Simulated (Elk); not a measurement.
## GaN (F-43m): optical spectra by all-electron TDDFT kernels and BSE

Aim: the absorption spectrum of GaN (F-43m) from independent particles, RPA, two TDDFT kernels and the Bethe-Salpeter equation.

Calculated with Elk 11.2.3 (patched build); PBE with a scissors shift, linear response and BSE, all-electron APW+lo.

Most raw output is cut from this account.

**1. The starting structure**

It takes space group F-43m (No. 216, cubic). Conventional cell: a = 4.507 Å, b = 4.507 Å, c = 4.507 Å, α = 90.00°, β = 90.00°, γ = 90.00°. Ga has 4 N at 1.95 Å nearest. Nearest to N lie 4 Ga at 1.95 Å. Farther neighbours and most contacts between anions are not listed.

The cell and positions are those that the Materials Project relaxed with its own functionals (PBE, PBE+U or r2SCAN), kept fixed. This is not the form that GaN usually takes at ambient conditions.

**2. Ground state**

File elk.in:

```
tasks
  0

xctype
  20

rgkmax
  8.5

gmaxvr
  18.0

lmaxapw
  10

lmaxo
  8

nxlo
  2

lorbcnd
  .true.

autolinengy
  .true.

tshift
  .false.

ngridk
  8 8 8

swidth
  0.0005

maxscl
  80

sppath
  './'

avec
  0.0000000000 4.2584989699 4.2584989699
  4.2584989699 0.0000000000 4.2584989699
  4.2584989699 4.2584989699 0.0000000000

atoms
  2
  'Ga.in'
  1
  0.0000000000 0.0000000000 0.0000000000
  'N.in'
  1
  0.7500000000 0.7500000000 0.7500000000
```

On the command line:

```console
$ OMP_NUM_THREADS=8 elk > log
```

Elapsed: 25 s, on 8 threads of Intel Xeon Platinum 8375C at 2.90GHz (Ice Lake), shared host; peak memory 0.19 GiB.

Gap 1.73 eV, least direct gap 1.73 eV on this mesh.

**3. TB09 potential**

The TB09 potential is fitted to give wider gaps than a GGA at the cost of a density functional; the difference of the two least direct gaps sets the scissors shift.

Edit elk.in of step 2 so:

```diff
@@ -4,3 +4,3 @@
 xctype
-  20
+  100 208 12
 
@@ -18,9 +18,3 @@
 
-nxlo
-  2
-
 lorbcnd
-  .true.
-
-autolinengy
   .true.
@@ -37,3 +31,12 @@
 maxscl
-  80
+  35
+
+mixtype
+  3
+
+epspot
+  1.e-5
+
+epsengy
+  1.0
```

On the command line:

```console
$ OMP_NUM_THREADS=8 elk > log
```

It took 67 s on 8 threads; peak memory 0.23 GiB.

Gap 2.93 eV, least direct gap 2.93 eV on this mesh. The potential's own target was not met, but the gap had settled. The shift taken is 1.197 eV.

**4. Shifted mesh for spectra**

Spectra converge faster on a mesh shifted off the symmetry points, so the states are solved again there.

Edit elk.in of step 3 so:

```diff
@@ -4,3 +4,3 @@
 xctype
-  100 208 12
+  20
 
@@ -18,3 +18,9 @@
 
+nxlo
+  2
+
 lorbcnd
+  .true.
+
+autolinengy
   .true.
@@ -25,3 +31,3 @@
 ngridk
-  8 8 8
+  4 4 4
 
@@ -31,12 +37,9 @@
 maxscl
-  35
+  80
 
-mixtype
-  3
+vkloff
+  0.05 0.15 0.25
 
-epspot
-  1.e-5
-
-epsengy
-  1.0
+nempty
+  10
```

On the command line:

```console
$ OMP_NUM_THREADS=8 elk > log
```

Wall time 34 s (8 threads); peak memory 0.2 GiB.

Gap 2.12 eV, least direct gap 2.12 eV on this mesh.

**5. Independent particles**

The simplest spectrum: a sum over transitions, no local fields.

Edit elk.in of step 4 so:

```diff
@@ -1,3 +1,4 @@
 tasks
-  0
+  120
+  121
 
@@ -33,8 +34,2 @@
 
-swidth
-  0.0005
-
-maxscl
-  80
-
 vkloff
@@ -44,2 +39,20 @@
   10
+
+swidth
+  0.00551
+
+scissor
+  0.04399
+
+gmaxrf
+  2.5
+
+wplot
+  238 100 0
+  0.0 0.4385
+
+optcomp
+  1 1
+  2 2
+  3 3
```

On the command line:

```console
$ OMP_NUM_THREADS=8 elk > log
```

Run time: 3.5 s. Hardware: 8 threads; peak memory 0.12 GiB.

ε(0) = 6.11, tallest peak 13.2 at 8.47 eV.

**6. RPA with local fields**

Local fields come in through the Hartree kernel.

Edit elk.in of step 5 so:

```diff
@@ -1,4 +1,3 @@
 tasks
-  120
-  121
+  320
 
@@ -47,3 +46,3 @@
 gmaxrf
-  2.5
+  1.5
 
@@ -57,2 +56,5 @@
   3 3
+
+fxctype
+  1
```

On the command line:

```console
$ OMP_NUM_THREADS=8 elk > log
```

Wall time 5.7 s (8 threads); peak memory 0.13 GiB.

ε(0) = 5.93, tallest peak 12.0 at 8.47 eV.

**7. Bootstrap kernel**

The bootstrap kernel is long-ranged and tied to the screening, and can bind an exciton.

Edit elk.in of step 6 so:

```diff
@@ -58,3 +58,3 @@
 fxctype
-  1
+  210
```

On the command line:

```console
$ OMP_NUM_THREADS=8 elk > log
```

Wall time 5.4 s (8 threads); peak memory 0.13 GiB; 25 s of CPU time.

ε(0) = 6.73, tallest peak 13.6 at 8.37 eV.

**8. Adiabatic LDA kernel**

A local kernel lacks the 1/q² term that binds excitons in a solid.

Edit elk.in of step 7 so:

```diff
@@ -58,3 +58,3 @@
 fxctype
-  210
+  3
```

On the command line:

```console
$ OMP_NUM_THREADS=8 elk > log
```

Run time: 7 s. Hardware: 8 threads; peak memory 0.13 GiB.

ε(0) = 5.99, tallest peak 12.3 at 8.47 eV.

**9. Inverse dielectric matrix**

The static inverse dielectric matrix screens the electron-hole attraction in the next steps.

Edit elk.in of step 8 so:

```diff
@@ -1,3 +1,3 @@
 tasks
-  320
+  180
 
@@ -46,3 +46,3 @@
 gmaxrf
-  1.5
+  2.5
 
@@ -56,5 +56,2 @@
   3 3
-
-fxctype
-  3
```

On the command line:

```console
$ OMP_NUM_THREADS=8 elk > log
```

Elapsed: 55 s, on 8 threads; peak memory 0.14 GiB.

**10. BSE**

Light makes an electron and a hole together. The Bethe-Salpeter equation adds their screened attraction and their exchange, in a window of bands around the gap.

Edit elk.in of step 9 so:

```diff
@@ -1,3 +1,5 @@
 tasks
-  180
+  185
+  186
+  187
 
@@ -57,2 +59,8 @@
 
+nvbse
+  3
+
+ncbse
+  3
+
 sppath
```

On the command line:

```console
$ OMP_NUM_THREADS=8 elk > log
```

It took 76 s on 8 threads; peak memory 0.16 GiB; 4.7 min of CPU time.

ε(0) = 6.52, tallest peak 11.3 at 7.77 eV; lowest state 2.790 eV.

The ε₂, BSE has structure finer than the step of the table below, so its rows give means over 0.5 eV, whole bins alone (the curve runs from 0 to 11.9 eV). Peaks (eV: height): 2.81: 10.2, 5.11: 8.07, 5.57: 10.7, 6.47: 10.7, 7.77: 11.3, 9.58: 7.90.

Broadening 0.15 eV; scissors 1.20 eV from TB09; shifted mesh; transition window only; mean of xx, yy and zz. Limits: finite bands, cutoff and mesh; coarse k mesh; exciton not shown settled in the k mesh. Table of ε₂, BSE by photon energy; means over each step:

photon energy (eV), ε₂, BSE and a bar:
```
      0.5        0.0 
      1.0        0.1 
      1.5        0.2 
      2.0        0.5 #
      2.5        3.1 #########
      3.0        5.9 ##################
      3.5        1.2 ####
      4.0        0.8 ##
      4.5        2.6 ########
      5.0        7.5 #######################
      5.5        8.8 ###########################
      6.0        6.1 ###################
      6.5        9.7 ##############################
      7.0        6.9 #####################
      7.5        6.6 ####################
      8.0        9.7 ##############################
      8.5        4.4 #############
      9.0        4.0 ############
      9.5        6.9 #####################
     10.0        4.6 ##############
     10.5        2.6 ########
     11.0        2.9 #########
     11.5        3.5 ###########
```

**11. BSE, triplet (no exchange term)**

Edit elk.in of step 10 so:

```diff
@@ -65,2 +65,5 @@
 
+hxbse
+  .false.
+
 sppath
```

On the command line:

```console
$ OMP_NUM_THREADS=8 elk > log
```

Elapsed: 45 s, on 8 threads; peak memory 0.16 GiB.

The lowest triplet lies at 2.738 eV; without spin-orbit coupling triplets are dark, so no spectrum is read.

**12. BSE, no direct term**

Edit elk.in of step 11 so:

```diff
@@ -65,3 +65,3 @@
 
-hxbse
+hdbse
   .false.
```

On the command line:

```console
$ OMP_NUM_THREADS=8 elk > log
```

The job ended after 32 s (8 threads; peak memory 0.17 GiB; 1.8 min of CPU time).

ε(0) = 5.38, tallest peak 12.9 at 8.72 eV; lowest state 3.351 eV.

**13. BSE, fewer transitions**

Edit elk.in of step 12 so:

```diff
@@ -60,9 +60,6 @@
 nvbse
-  3
+  2
 
 ncbse
-  3
-
-hdbse
-  .false.
+  2
```

On the command line:

```console
$ OMP_NUM_THREADS=8 elk > log
```

Elapsed: 74 s, on 8 threads; peak memory 0.17 GiB; 4.1 min of CPU time.

ε(0) = 5.77, tallest peak 10.8 at 7.77 eV; lowest state 2.791 eV.

**14. BSE, beyond Tamm-Dancoff**

Edit elk.in of step 13 so:

```diff
@@ -60,6 +60,9 @@
 nvbse
-  2
+  3
 
 ncbse
-  2
+  3
+
+bsefull
+  .true.
```

On the command line:

```console
$ OMP_NUM_THREADS=8 elk > log
```

It took 95 s on 8 threads; peak memory 0.19 GiB.

ε(0) = 6.52, tallest peak 11.3 at 7.77 eV; lowest state 2.788 eV.

**15. BSE, no conduction bands**

Edit elk.in of step 14 so:

```diff
@@ -63,6 +63,3 @@
 ncbse
-  3
-
-bsefull
-  .true.
+  0
```

On the command line:

```console
$ OMP_NUM_THREADS=8 elk > log
```

Run time: 0.7 s. Hardware: 8 threads; peak memory 0.08 GiB.

The run stopped with an error after 0.7 s.

The program's words: Error(genidxbse): invalid number of valence or conduction transition states : 3 0

The fault put into this input: no conduction bands.

**16. The spectra together**

All on the shifted 4×4×4 mesh, broadened by 0.15 eV. Times are wall times on 8 threads of Intel Xeon Platinum 8375C at 2.90GHz (Ice Lake), shared host, good to a factor of about two. BSE times leave out the screening step.

```
                          level  ε(0)  tallest peak (eV)  height  lowest state (eV)  binding (eV)   time
          independent particles  6.11               8.47    13.2                  -             -  3.5 s
          RPA with local fields  5.93               8.47    12.0                  -             -  5.7 s
               bootstrap kernel  6.73               8.37    13.6                  -             -  5.4 s
           adiabatic LDA kernel  5.99               8.47    12.3                  -             -    7 s
                            BSE  6.52               7.77    11.3              2.790         0.531   76 s
BSE, triplet (no exchange term)     -                  -       -              2.738         0.582   45 s
            BSE, no direct term  5.38               8.72    12.9              3.351        -0.030   32 s
         BSE, fewer transitions  5.77               7.77    10.8              2.791         0.530   74 s
       BSE, beyond Tamm-Dancoff  6.52               7.77    11.3              2.788         0.533   95 s
```

**17. What came out**

* PBE gap: 1.73 eV
* TB09 gap: 2.93 eV (loop not fully converged; the shift rests on it)
* lowest exciton, BSE: 2.79 eV (not settled in the k mesh)
* kernel nearest to BSE: bootstrap kernel

In words: Judged by the weight under ε₂ up to 1 eV above the direct gap, bootstrap kernel comes nearest to BSE (102 % of it); the others hold 75 % (RPA with local fields), 74 % (adiabatic LDA kernel) and 72 % (independent particles). BSE puts the lowest exciton at 2.79 eV, 0.53 eV under the least direct gap on this mesh; one mesh cell's Coulomb term is 0.61 eV, so the binding is not shown settled. Local fields lower ε(0) from 6.11 to 5.93. BSE gives 6.52 from its narrow window of bands, against 5.38 without the direct term. No kernel puts its tallest peak under the direct gap; smaller peaks under it are not judged by this test. The variant «triplet (no exchange term)» moves the lowest state by −0.051 eV. The variant «no direct term» moves the lowest state by +0.561 eV. The variant «fewer transitions» moves the lowest state by +0.001 eV. The variant «beyond Tamm-Dancoff» moves the lowest state by −0.002 eV. The mesh is coarse, so peak shapes are jagged and only trends between levels carry over. The shifted mesh breaks the symmetry, so axes that should agree can differ.

[Paths, hosts, dates, memory and timing lines, banners, echoed tables and standing remarks are left out of the program output.]

[Logs are printed without paths, hosts, clocks, repeated set-up lines and the standing remarks that a program may print on its own settings, such as how far it seeks lower states.]

[Runs of the session that timed out or met a known fault of the program may be left out.]

[Hosts, paths, dates, database ids (printed as entryN), source tags and the programs' standing remarks are cut or masked in the printed files.]
